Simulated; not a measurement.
**Charge state +1 of V_Rb in Rb2SiF6 (Fm-3m)**

Wanted: the geometry of V_Rb at charge +1 in Rb2SiF6 (Fm-3m), and the states that it brings. We take a cell of 36 host atoms with 1 Rb taken out.

Program: an electronic-structure code. Level of theory: plane-wave PAW DFT, PBEsol; relaxation and single points of a defect supercell at fixed charge in a uniform background. Results are calculated unless marked as measured.

**1. The starting structure**

The cell holds 35 atoms: 7 Rb, 4 Si and 24 F. Cell: a = 8.419 Å, b = 8.419 Å, c = 8.419 Å, α = 90.0°, β = 90.0°, γ = 90.0°. It derives from Rb2SiF6 (space group Fm-3m). Nearest the centre at fractional (0.750, 0.250, 0.250): F31 at 3.00 Å, F30 at 3.00 Å, F35 at 3.00 Å, F34 at 3.00 Å, F24 at 3.00 Å, F19 at 3.00 Å, F14 at 3.00 Å, F16 at 3.00 Å. The cell carries charge +1.

The host's dielectric constants go in as inputs: 1.95 for the electrons alone, 5.55 with the ions, computed on the host (DFPT, PBEsol).

The cell's shortest repeat is 8.4 Å.

**2. Relaxation, PBEsol**

Random displacements of about 0.05 Å break the site symmetry at the start, so that the relaxation can reach a distorted minimum if there is one. Forces are taken at the zone centre alone. The cell holds 1 electron fewer than the neutral one, with a uniform background that keeps it neutral on the whole.

A first try with fixed occupations did not converge (60 cycles in all, 6.7 s). This run has a Fermi–Dirac width of 0.01 eV.

Input file qp1.relax_smeared/input.yaml:

```yaml
crystal:
  lattice:
    - [8.41925555, 0.0, 0.0]
    - [0.0, 8.41925555, 0.0]
    - [0.0, 0.0, 8.41925555]
  atoms:
    - { symbol: Rb, position: [0.25, 0.25, 0.75] }
    - { symbol: Rb, position: [0.25, 0.75, 0.25] }
    - { symbol: Rb, position: [0.75, 0.75, 0.75] }
    - { symbol: Rb, position: [0.25, 0.25, 0.25] }
    - { symbol: Rb, position: [0.25, 0.75, 0.75] }
    - { symbol: Rb, position: [0.75, 0.25, 0.75] }
    - { symbol: Rb, position: [0.75, 0.75, 0.25] }
    - { symbol: Si, position: [0.0, 0.0, 0.0] }
    - { symbol: Si, position: [0.0, 0.5, 0.5] }
    - { symbol: Si, position: [0.5, 0.0, 0.5] }
    - { symbol: Si, position: [0.5, 0.5, 0.0] }
    - { symbol: F, position: [0.0, 0.29734427, 0.5] }
    - { symbol: F, position: [0.0, 0.79734427, 0.0] }
    - { symbol: F, position: [0.5, 0.29734427, 0.0] }
    - { symbol: F, position: [0.5, 0.79734427, 0.5] }
    - { symbol: F, position: [0.0, 0.0, 0.20265573] }
    - { symbol: F, position: [0.0, 0.5, 0.70265573] }
    - { symbol: F, position: [0.5, 0.0, 0.70265573] }
    - { symbol: F, position: [0.5, 0.5, 0.20265573] }
    - { symbol: F, position: [0.0, 0.0, 0.79734427] }
    - { symbol: F, position: [0.0, 0.5, 0.29734427] }
    - { symbol: F, position: [0.5, 0.0, 0.29734427] }
    - { symbol: F, position: [0.5, 0.5, 0.79734427] }
    - { symbol: F, position: [0.0, 0.20265573, 0.0] }
    - { symbol: F, position: [0.0, 0.70265573, 0.5] }
    - { symbol: F, position: [0.5, 0.20265573, 0.5] }
    - { symbol: F, position: [0.5, 0.70265573, 0.0] }
    - { symbol: F, position: [0.29734427, 0.0, 0.5] }
    - { symbol: F, position: [0.29734427, 0.5, 0.0] }
    - { symbol: F, position: [0.79734427, 0.0, 0.0] }
    - { symbol: F, position: [0.79734427, 0.5, 0.5] }
    - { symbol: F, position: [0.20265573, 0.0, 0.0] }
    - { symbol: F, position: [0.20265573, 0.5, 0.5] }
    - { symbol: F, position: [0.70265573, 0.0, 0.5] }
    - { symbol: F, position: [0.70265573, 0.5, 0.0] }
  host:
    repeats: [1, 1, 1]
    atoms:
      - { symbol: Rb, position: [0.25, 0.25, 0.75] }
      - { symbol: Rb, position: [0.25, 0.75, 0.25] }
      # ... 34 more atoms of the perfect host
total_charge: 1
basis:
  ecutwfc: 420
  xc_grid: 2
hamiltonian:
  xc: pbesol
  pseudopotentials: { kind: paw, paw: { folder: soft_1 }, xc_functional: pbe }
kpoints:
  mp_grid: { grid: [1, 1, 1] }
scf:
  occupations: { method: fermi_dirac, width: 0.01 }
  max_iter: 60
output:
  forces: true
  charged_corrections:
    epsilon: 1.95
    static_epsilon: 5.55
    defect_position: [0.75, 0.25, 0.25]
relax:
  f_tol: 0.02
  max_steps: 80
  random_displacement: { amplitude: 0.05, seed: 6719 }
checkpoint:
  write: "../qp1.relax_smeared.run"
  compress: false
  write_wavefunctions: true
  write_every: 100000
```

Run with:

```
> dft run input.yaml --threads 4 --pin off --max-ram 15073MiB --backend cpu --events-out ev --progress --plain --runs-dir out
```

Numbers of over 12 decimals in the logs are rounded to 6 here.

The log of the run:

```text
[... repeated set-up lines and file paths are left out, and long positions are rounded to six places ...]
Engine: dft, aarch64-unknown-linux-gnu
Pseudopotentials: kind: paw
Pseudopotential: Rb, paw, valence charge 9, recommended cutoff 420 eV (normal), soft_1/Rb.paw
Pseudopotential: Si, paw, valence charge 4, recommended cutoff 420 eV (normal), soft_1/Si.paw
Pseudopotential: F, paw, valence charge 7, recommended cutoff 420 eV (normal), soft_1/F.paw
Functional definition: PBEsol
  exchange = pbesol_x
  correlation = pbesol_c
Crystal: 35 atoms, lattice volume = 596.789 Å³
Basis set: ecut = 420 eV, 11633 PW (Γ), exchange–correlation on 120×120×120 points (8 copies of the dense FFT grid, shifted against one another)
Bands: 158, of which v1, the nominal top of the filled ones, is band 123 counted from 1 (122 counted from 0)
Symmetry: 1 space group operations
k-points: 1
Non-local potential: Rb, projectors of the file, l = 0: 3, l = 1: 2, l = 2: 2
Non-local potential: Si, projectors of the file, l = 0: 2, l = 1: 2, l = 2: 1
Non-local potential: F, projectors of the file, l = 0: 2, l = 1: 2, l = 2: 1
PAW form: soft (Blöchl's): semilocal exchange-correlation on the pseudo side does not see the compensation charge
PAW frozen core: Rb, regenerated for the run's functional, and the local potential with it (the file was generated under x = pbe(κ = 0.804, μ = 0.219515), c = pbe(β = 0.066725))
PAW frozen core: Si, regenerated for the run's functional, and the local potential with it (the file was generated under x = pbe(κ = 0.804, μ = 0.219515), c = pbe(β = 0.066725))
PAW frozen core: F, regenerated for the run's functional, and the local potential with it (the file was generated under x = pbe(κ = 0.804, μ = 0.219515), c = pbe(β = 0.066725))
PAW one-centre angular grid: Rb, 110 points (default); XC on 64 Gauss nodes
PAW one-centre angular grid: Si, 110 points (default); XC on 64 Gauss nodes
PAW one-centre angular grid: F, 110 points (default); XC on 64 Gauss nodes
Initial density: superposition of atomic densities (chi_scale 0.1, normalization cell, long waves kept (reshape's long-wave potential 0.38 eV rms))
Initial wavefunctions: pseudopotential atomic-orbital guess
Functional: x = pbesol(κ = 0.804, μ = 0.123457), c = pbesol(β = 0.046)
SCF iter   1: F=—  HF=-44276.769764 eV  |F-HF|=—  |Δ(HF+E_count)|=         —  Δρ=7.58e-2  dr2=5.11e1  ethr=3.10e-3  ⟨swp⟩=7.0  Hψ=738  notcnv=0  defer=21
preconditioner: auto → LDOS  [metal: Δε(μ)=0.011 eV  Ē_g=15.615 eV  σ=0.010 eV  W_gap=0.27  n_scr=122 (ndim 8)  ℏωp=23.2 eV  f_vac=0.119  D(μ)=93.07/eV (n_scr^D=1502)  β→1.0]
SCF iter   2: F=—  HF=-44258.392039 eV  |F-HF|=—  |Δ(HF+E_count)|=    1.84e1  Δρ=5.58e-2  dr2=1.55e1  ethr=3.10e-3  ⟨swp⟩=8.0  Hψ=402  notcnv=0  defer=29
SCF iter   3: F=—  HF=-44256.136695 eV  |F-HF|=—  |Δ(HF+E_count)|=    2.26e0  Δρ=3.29e-2  dr2=7.05e0  ethr=3.10e-3  ⟨swp⟩=6.0  Hψ=316  notcnv=0  defer=30
SCF iter   4: F=—  HF=-44256.265252 eV  |F-HF|=—  |Δ(HF+E_count)|=   1.29e-1  Δρ=5.03e-2  dr2=1.40e1  ethr=2.87e-3  ⟨swp⟩=3.0  Hψ=187  notcnv=0  defer=30
SCF iter   5: F=—  HF=-44256.166919 eV  |F-HF|=—  |Δ(HF+E_count)|=   9.83e-2  Δρ=2.80e-2  dr2=4.16e0  ethr=2.87e-3  ⟨swp⟩=2.0  Hψ=186  notcnv=0  defer=30
SCF iter   6: F=—  HF=-44256.088402 eV  |F-HF|=—  |Δ(HF+E_count)|=   7.85e-2  Δρ=1.77e-2  dr2=1.90e0  ethr=1.69e-3  ⟨swp⟩=2.0  Hψ=132  notcnv=0  defer=30
SCF iter   7: F=—  HF=-44256.157274 eV  |F-HF|=—  |Δ(HF+E_count)|=   6.89e-2  Δρ=2.69e-2  dr2=4.36e0  ethr=7.71e-4  ⟨swp⟩=2.0  Hψ=186  notcnv=0  defer=30  recentre
SCF iter   8: F=—  HF=-44256.129035 eV  |F-HF|=—  |Δ(HF+E_count)|=   2.82e-2  Δρ=3.00e-2  dr2=5.25e0  ethr=7.71e-4  ⟨swp⟩=4.0  Hψ=136  notcnv=0  defer=30
SCF iter   9: F=—  HF=-44256.053342 eV  |F-HF|=—  |Δ(HF+E_count)|=   7.57e-2  Δρ=1.57e-2  dr2=1.51e0  ethr=7.71e-4  ⟨swp⟩=2.0  Hψ=132  notcnv=0  defer=30
SCF iter  10: F=—  HF=-44256.052353 eV  |F-HF|=—  |Δ(HF+E_count)|=   9.90e-4  Δρ=1.44e-2  dr2=1.47e0  ethr=6.15e-4  ⟨swp⟩=2.0  Hψ=186  notcnv=0  defer=30
SCF iter  11: F=—  HF=-44256.051154 eV  |F-HF|=—  |Δ(HF+E_count)|=   1.20e-3  Δρ=1.38e-2  dr2=1.48e0  ethr=5.97e-4  ⟨swp⟩=2.0  Hψ=132  notcnv=0  defer=30
SCF iter  12: F=—  HF=-44256.042794 eV  |F-HF|=—  |Δ(HF+E_count)|=   8.36e-3  Δρ=1.20e-2  dr2=9.32e-1  ethr=5.97e-4  ⟨swp⟩=2.0  Hψ=132  notcnv=0  defer=30
SCF iter  13: F=—  HF=-44256.023948 eV  |F-HF|=—  |Δ(HF+E_count)|=   1.88e-2  Δρ=1.02e-2  dr2=4.87e-1  ethr=3.79e-4  ⟨swp⟩=2.0  Hψ=132  notcnv=0  defer=30
SCF iter  14: F=—  HF=-44256.020341 eV  |F-HF|=—  |Δ(HF+E_count)|=   3.61e-3  Δρ=7.73e-3  dr2=4.63e-1  ethr=1.98e-4  ⟨swp⟩=2.0  Hψ=132  notcnv=0  defer=30
SCF iter  15: F=—  HF=-44256.019487 eV  |F-HF|=—  |Δ(HF+E_count)|=   8.54e-4  Δρ=7.83e-3  dr2=4.85e-1  ethr=1.88e-4  ⟨swp⟩=2.0  Hψ=132  notcnv=0  defer=30
SCF iter  16: F=—  HF=-44256.013315 eV  |F-HF|=—  |Δ(HF+E_count)|=   6.17e-3  Δρ=6.06e-3  dr2=2.60e-1  ethr=1.88e-4  ⟨swp⟩=2.0  Hψ=132  notcnv=0  defer=30
SCF iter  17: F=—  HF=-44256.010763 eV  |F-HF|=—  |Δ(HF+E_count)|=   2.55e-3  Δρ=4.14e-3  dr2=9.95e-2  ethr=1.06e-4  ⟨swp⟩=2.0  Hψ=132  notcnv=0  defer=30
SCF iter  18: F=—  HF=-44256.016446 eV  |F-HF|=—  |Δ(HF+E_count)|=   5.68e-3  Δρ=3.86e-3  dr2=8.91e-2  ethr=4.04e-5  ⟨swp⟩=6.0  Hψ=136  notcnv=0  defer=30
SCF iter  19: F=—  HF=-44256.018291 eV  |F-HF|=—  |Δ(HF+E_count)|=   1.84e-3  Δρ=3.30e-3  dr2=7.02e-2  ethr=3.62e-5  ⟨swp⟩=2.0  Hψ=132  notcnv=0  defer=30
SCF iter  20: F=—  HF=-44256.018792 eV  |F-HF|=—  |Δ(HF+E_count)|=   5.02e-4  Δρ=3.17e-3  dr2=6.73e-2  ethr=2.86e-5  ⟨swp⟩=2.0  Hψ=132  notcnv=0  defer=30
SCF iter  21: F=—  HF=-44256.017665 eV  |F-HF|=—  |Δ(HF+E_count)|=   1.13e-3  Δρ=2.72e-3  dr2=5.49e-2  ethr=2.74e-5  ⟨swp⟩=4.0  Hψ=134  notcnv=0  defer=30
SCF iter  22: F=—  HF=-44256.015170 eV  |F-HF|=—  |Δ(HF+E_count)|=   2.50e-3  Δρ=1.87e-3  dr2=2.55e-2  ethr=2.23e-5  ⟨swp⟩=2.0  Hψ=132  notcnv=0  defer=30
SCF iter  23: F=—  HF=-44256.016292 eV  |F-HF|=—  |Δ(HF+E_count)|=   1.12e-3  Δρ=1.75e-3  dr2=2.38e-2  ethr=1.04e-5  ⟨swp⟩=4.0  Hψ=134  notcnv=0  defer=30
SCF iter  24: F=—  HF=-44256.016685 eV  |F-HF|=—  |Δ(HF+E_count)|=   3.93e-4  Δρ=1.43e-3  dr2=1.47e-2  ethr=9.67e-6  ⟨swp⟩=2.0  Hψ=132  notcnv=0  defer=30
SCF iter  25: F=—  HF=-44256.017361 eV  |F-HF|=—  |Δ(HF+E_count)|=   6.76e-4  Δρ=1.71e-3  dr2=1.87e-2  ethr=5.99e-6  ⟨swp⟩=2.0  Hψ=132  notcnv=0  defer=30
SCF iter  26: F=—  HF=-44256.017141 eV  |F-HF|=—  |Δ(HF+E_count)|=   2.20e-4  Δρ=1.29e-3  dr2=1.10e-2  ethr=5.99e-6  ⟨swp⟩=2.0  Hψ=132  notcnv=0  defer=30
[...]
SCF iter  30: F=—  HF=-44256.497929 eV  |F-HF|=—  |Δ(HF+E_count)|=   1.03e-7  Δρ=9.99e-6  dr2=8.09e-7  ethr=6.38e-10  ⟨swp⟩=1.0  Hψ=133  notcnv=0  defer=25
SCF iter  31: F=—  HF=-44256.497929 eV  |F-HF|=—  |Δ(HF+E_count)|=   9.25e-9  Δρ=9.16e-6  dr2=5.95e-7  ethr=3.29e-10  ⟨swp⟩=1.0  Hψ=133  notcnv=0  defer=25
SCF iter  32: F=—  HF=-44256.497929 eV  |F-HF|=—  |Δ(HF+E_count)|=  5.97e-10  Δρ=7.15e-6  dr2=3.16e-7  ethr=2.42e-10  ⟨swp⟩=1.0  Hψ=133  notcnv=0  defer=25
SCF iter  33: F=—  HF=-44256.497929 eV  |F-HF|=—  |Δ(HF+E_count)|=   5.54e-9  Δρ=6.08e-6  dr2=2.49e-7  ethr=1.28e-10  ⟨swp⟩=1.0  Hψ=133  notcnv=0  defer=25
SCF iter  34: F=—  HF=-44256.497929 eV  |F-HF|=—  |Δ(HF+E_count)|=  2.91e-10  Δρ=4.21e-6  dr2=1.38e-7  ethr=1.01e-10  ⟨swp⟩=1.0  Hψ=133  notcnv=0  defer=25
SCF iter  35: F=—  HF=-44256.497929 eV  |F-HF|=—  |Δ(HF+E_count)|=   1.94e-9  Δρ=3.84e-6  dr2=1.15e-7  ethr=4.07e-11  ⟨swp⟩=3.0  Hψ=361  notcnv=0
SCF iter  36: F=-44256.497929 eV  HF=-44256.497929 eV  |F-HF|=4.85e-8  |Δ(HF+E_count)|=   1.53e-9  Δρ=3.27e-6  dr2=6.90e-8  ethr=4.07e-11  ⟨swp⟩=3.0  Hψ=288  notcnv=0
SCF 5 converged in 36 iterations: F = -44256.497929 eV  dr2 = 6.90e-8
relax step   5: F+E_penalty+E_count = -44256.49792920 eV  Δ(F+E_penalty+E_count) = -5.862e-4 eV  max|allowed force component| = 1.392e-3 eV/Å  Δτ_max = 0.0097 Å  (36 SCF iters, accepted)
NSCF: frozen V_eff on 1 k-points
the band table was solved once a step of the walk had ended and its energy, with any forces and stress, was formed, with the checks that follow a solve (779 applications of the Hamiltonian). They found nothing against the state; [...]
SCF converged after 36 iterations
Free energy (F): -44256.497929 eV
Harris-Foulkes:  -44256.497929 eV  (|F-HF|=4.85e-8)
Internal energy: -44256.447168 eV  (E = F + TS)
E sigma→0 (E₀):  -44256.472549 eV
Entropy (-TS):   -0.050761 eV (-1.450 meV/atom)
Fermi energy:    -0.190128 eV
--- Per-component energies (eV) ---
  E_band       = -1844.749381
  E_kinetic    = 6201.288437
  E_local      = -22432.599237  (includes V_loc(G=0)·N_el)
  E_nonlocal   = 3498.168697
  E_hartree    = 8185.450831
  E_xc         = -2906.312994
  E_vxc        = -3444.862436  (∫ρ·V_xc dr)
  E_paw        = -24758.441172  (= ΣΔE_a)
  E_vpaw       = -2037.666897  (= ΣTr[D̂ρ^β])
  E_aug_tail   = 0.016634  (compensation charges beyond the density's cutoff)
  E_ewald      = -12046.028930
  E_core_change = 2.010566  (= ΣΔE_core)
  E_smearing   = -0.050761  (= −TS)
  E_closure    = 0.000000  (closes the sum)
  E_deformation_potential = 10.974119  (in the stress; not in F)
  Σ components = -44256.497929   (vs F -44256.497929, Δ=0.00e0)
--- Forces (eV/Å), atoms counted from 1 ---
  atom   1  Rb     0.00048539     0.00016250     0.00012762
  atom   2  Rb    -0.00004105     0.00010106     0.00003112
  atom   3  Rb     0.00020596    -0.00017688     0.00035780
  atom   4  Rb     0.00031227     0.00010265    -0.00013411
  atom   5  Rb    -0.00003465    -0.00001894     0.00032194
  atom   6  Rb    -0.00010153    -0.00013349     0.00011382
  atom   7  Rb     0.00014011    -0.00004618    -0.00010798
  atom   8  Si     0.00060042    -0.00024289    -0.00139149
  atom   9  Si     0.00122370     0.00094561     0.00044785
  atom  10  Si    -0.00075177    -0.00131540     0.00018964
  atom  11  Si    -0.00032908     0.00063579    -0.00098013
  atom  12  F      0.00044253    -0.00004451    -0.00009072
  atom  13  F     -0.00070397     0.00081556     0.00037169
  atom  14  F     -0.00003542    -0.00081073     0.00085551
  atom  15  F      0.00037543     0.00002230    -0.00069416
  atom  16  F     -0.00074843     0.00068335    -0.00054858
  atom  17  F     -0.00009429    -0.00073047    -0.00042626
  atom  18  F      0.00065250    -0.00003378    -0.00004247
  atom  19  F     -0.00008411    -0.00010670     0.00038246
  atom  20  F     -0.00074998     0.00072973     0.00110709
  atom  21  F     -0.00000821    -0.00012864    -0.00024380
  atom  22  F      0.00026653     0.00004961    -0.00080587
  atom  23  F     -0.00002706    -0.00062356     0.00017814
  atom  24  F     -0.00045062     0.00083666    -0.00017728
  atom  25  F     -0.00057267    -0.00071026    -0.00032478
  atom  26  F      0.00074967    -0.00005305    -0.00007075
  atom  27  F      0.00007564     0.00044010     0.00042926
  atom  28  F      0.00043871     0.00029055    -0.00019085
  atom  29  F      0.00004115    -0.00032956     0.00041048
  atom  30  F     -0.00073447     0.00044963     0.00000554
  atom  31  F      0.00031465    -0.00035096    -0.00006461
  atom  32  F     -0.00041077     0.00024206     0.00009992
  atom  33  F     -0.00014191    -0.00027976     0.00003205
  atom  34  F     -0.00019772    -0.00002762    -0.00012698
  atom  35  F      0.00000374    -0.00029492     0.00098944
  max |Σ_I F_I| component: 1.11e-4 eV/Å
--- Charged-cell corrections in eV (Makov–Payne, q = +1.000 e, ε = 5.550) ---
  F (periodic)     = -44256.497929  (uncorrected; the corrections below are reported, never added to it)
  E_corr1          = +0.437180  (monopole, q²α_M/2εL)
  F Makov-Payne    = -44256.060749  (F + E_corr1; no measured alignment; for a localised charge, not one spread in a band: unchecked)
  no potential alignment in this run, which stands beside a crystal: run the host's input off dft write-host-input, and read the two finished runs by dft place-levels (neither reads a slab, a wire or a sheet, whose cell leaves a vacuum)
--- Band table (eV) ---
  k-point 0: bands = ["-22.2573", "-22.0194", "-22.0192", "-21.9466", [... 150 left out ...] "12.8685", "13.0272", "13.0273", "13.0275"]
--- Relaxed structure (5 steps of the walk, 5 accepted, 0 SCFs on fresh bases) ---
  F+E_penalty+E_count = -44256.49792920 eV   max|allowed force component| = 1.392e-3 eV/Å
  atoms:
    - { symbol: Rb, position: [0.249323, 0.250502, 0.749963] }
    - { symbol: Rb, position: [0.249550, 0.750379, 0.250019] }
    - { symbol: Rb, position: [0.749425, 0.750587, 0.749918] }
    - { symbol: Rb, position: [0.249384, 0.250493, 0.249955] }
    - { symbol: Rb, position: [0.249478, 0.750441, 0.749869] }
    - { symbol: Rb, position: [0.749488, 0.250451, 0.750073] }
    - { symbol: Rb, position: [0.749391, 0.750570, 0.249979] }
    - { symbol: Si, position: [0.001924, -0.002027, -0.002285] }
    - { symbol: Si, position: [0.001602, 0.502810, 0.502249] }
    - { symbol: Si, position: [0.497081, -0.001671, 0.502319] }
    - { symbol: Si, position: [0.497183, 0.502798, -0.002435] }
    - { symbol: F, position: [0.004552, 0.302421, 0.505328] }
    - { symbol: F, position: [0.003442, 0.794765, -0.003841] }
    - { symbol: F, position: [0.494145, 0.302413, -0.005555] }
    - { symbol: F, position: [0.495662, 0.795106, 0.503837] }
    - { symbol: F, position: [0.005002, -0.005134, 0.198110] }
    - { symbol: F, position: [0.003130, 0.504337, 0.705465] }
    - { symbol: F, position: [0.495560, -0.003145, 0.705530] }
    - { symbol: F, position: [0.494192, 0.505782, 0.197953] }
    - { symbol: F, position: [0.003385, -0.003452, 0.794490] }
    - { symbol: F, position: [0.004634, 0.505834, 0.301861] }
    - { symbol: F, position: [0.494055, -0.004754, 0.301933] }
    - { symbol: F, position: [0.495645, 0.504356, 0.794350] }
    - { symbol: F, position: [0.004933, 0.198366, -0.005270] }
    - { symbol: F, position: [0.003210, 0.706028, 0.503715] }
    - { symbol: F, position: [0.493946, 0.198715, 0.505343] }
    - { symbol: F, position: [0.495683, 0.706010, -0.003866] }
    - { symbol: F, position: [0.293863, -0.003250, 0.503779] }
    - { symbol: F, position: [0.293968, 0.504278, -0.003877] }
    - { symbol: F, position: [0.801535, -0.005093, -0.005305] }
    - { symbol: F, position: [0.801216, 0.505964, 0.505323] }
    - { symbol: F, position: [0.205133, -0.003470, -0.003805] }
    - { symbol: F, position: [0.204825, 0.504201, 0.503709] }
    - { symbol: F, position: [0.697472, -0.004652, 0.505388] }
    - { symbol: F, position: [0.697575, 0.505864, -0.005547] }
```

Wall time 27 s (4 threads of Arm Neoverse V2, shared host); peak memory 0.64 GiB.

The steps of the relaxation:

| step | energy less that of the first step (eV) | largest force component (eV/Å) |
| --- | --- | --- |
| 1 | 0.0000 | 1.3329 |
| 2 | -0.2757 | 1.0233 |
| 3 | -0.4814 | 0.0250 |
| 4 | -0.4814 | 0.0255 |
| 5 | -0.4820 | 0.0014 |

The atoms that moved most (Å, from the sites as typed, ahead of the random displacement, the mean shift of all atoms taken out):

| atom | dx | dy | dz | length |
| --- | --- | --- | --- | --- |
| F16 | 0.047 | -0.047 | -0.038 | 0.077 |
| F30 | 0.040 | -0.047 | -0.044 | 0.076 |
| F24 | 0.046 | -0.040 | -0.044 | 0.075 |
| F35 | -0.038 | 0.045 | -0.046 | 0.075 |
| F14 | -0.045 | 0.039 | -0.046 | 0.075 |
| F26 | -0.046 | -0.037 | 0.045 | 0.075 |
| F31 | 0.037 | 0.046 | 0.045 | 0.075 |
| F22 | -0.045 | -0.044 | 0.039 | 0.074 |

Final coordinates:

```xyz
35
Lattice="8.4193 0.0000 0.0000 0.0000 8.4193 0.0000 0.0000 0.0000 8.4193" Properties=species:S:1:pos:R:3 pbc="T T T"
Rb    2.0991    2.1090    6.3141
Rb    2.1010    6.3176    2.1050
Rb    6.3096    6.3194    6.3138
Rb    2.0996    2.1090    2.1044
Rb    2.1004    6.3182    6.3133
Rb    6.3101    2.1086    6.3151
Rb    6.3093    6.3192    2.1046
Si    0.0162   -0.0171   -0.0192
Si    0.0135    4.2333    4.2286
Si    4.1851   -0.0141    4.2292
Si    4.1859    4.2332   -0.0205
F     0.0383    2.5462    4.2545
F     0.0290    6.6913   -0.0323
F     4.1603    2.5461   -0.0468
F     4.1731    6.6942    4.2419
F     0.0421   -0.0432    1.6679
F     0.0263    4.2461    5.9395
F     4.1722   -0.0265    5.9400
F     4.1607    4.2583    1.6666
F     0.0285   -0.0291    6.6890
F     0.0390    4.2587    2.5414
F     4.1596   -0.0400    2.5421
F     4.1730    4.2463    6.6878
F     0.0415    1.6701   -0.0444
F     0.0270    5.9442    4.2409
F     4.1587    1.6730    4.2546
F     4.1733    5.9441   -0.0325
F     2.4741   -0.0274    4.2414
F     2.4750    4.2456   -0.0326
F     6.7483   -0.0429   -0.0447
F     6.7456    4.2598    4.2544
F     1.7271   -0.0292   -0.0320
F     1.7245    4.2450    4.2409
F     5.8722   -0.0392    4.2550
F     5.8731    4.2590   -0.0467
```

The largest force component ends at 0.0014 eV/Å, within the tolerance of 0.02 eV/Å. The energy fell by 0.48 eV, counted from the randomly displaced start.

Neighbours of the ideal centre at the end:

| atom | distance (Å) |
| --- | --- |
| F12 | 3.067 |
| F16 | 3.068 |
| F24 | 3.068 |
| F34 | 3.068 |
| F30 | 3.069 |
| F21 | 3.070 |
| F22 | 3.072 |
| F31 | 3.074 |
| F26 | 3.075 |
| F14 | 3.076 |
| F35 | 3.076 |
| F19 | 3.077 |

(Continued in part 2 of 2.)

[Logs are printed without paths, hosts, clocks, repeated set-up lines and the standing remarks that a program may print on its own settings, such as how far it seeks lower states.]

[Hosts, paths, dates, database ids (printed as entryN), source tags and the programs' standing remarks are cut or masked in the printed files.]

[A defect's name tells the site on which it was built; relaxed atoms can leave that site.]

[For some hosts the program warned that the k-mesh of the response run may be too coarse for force constants and the static dielectric constant; such warnings are not shown here.]
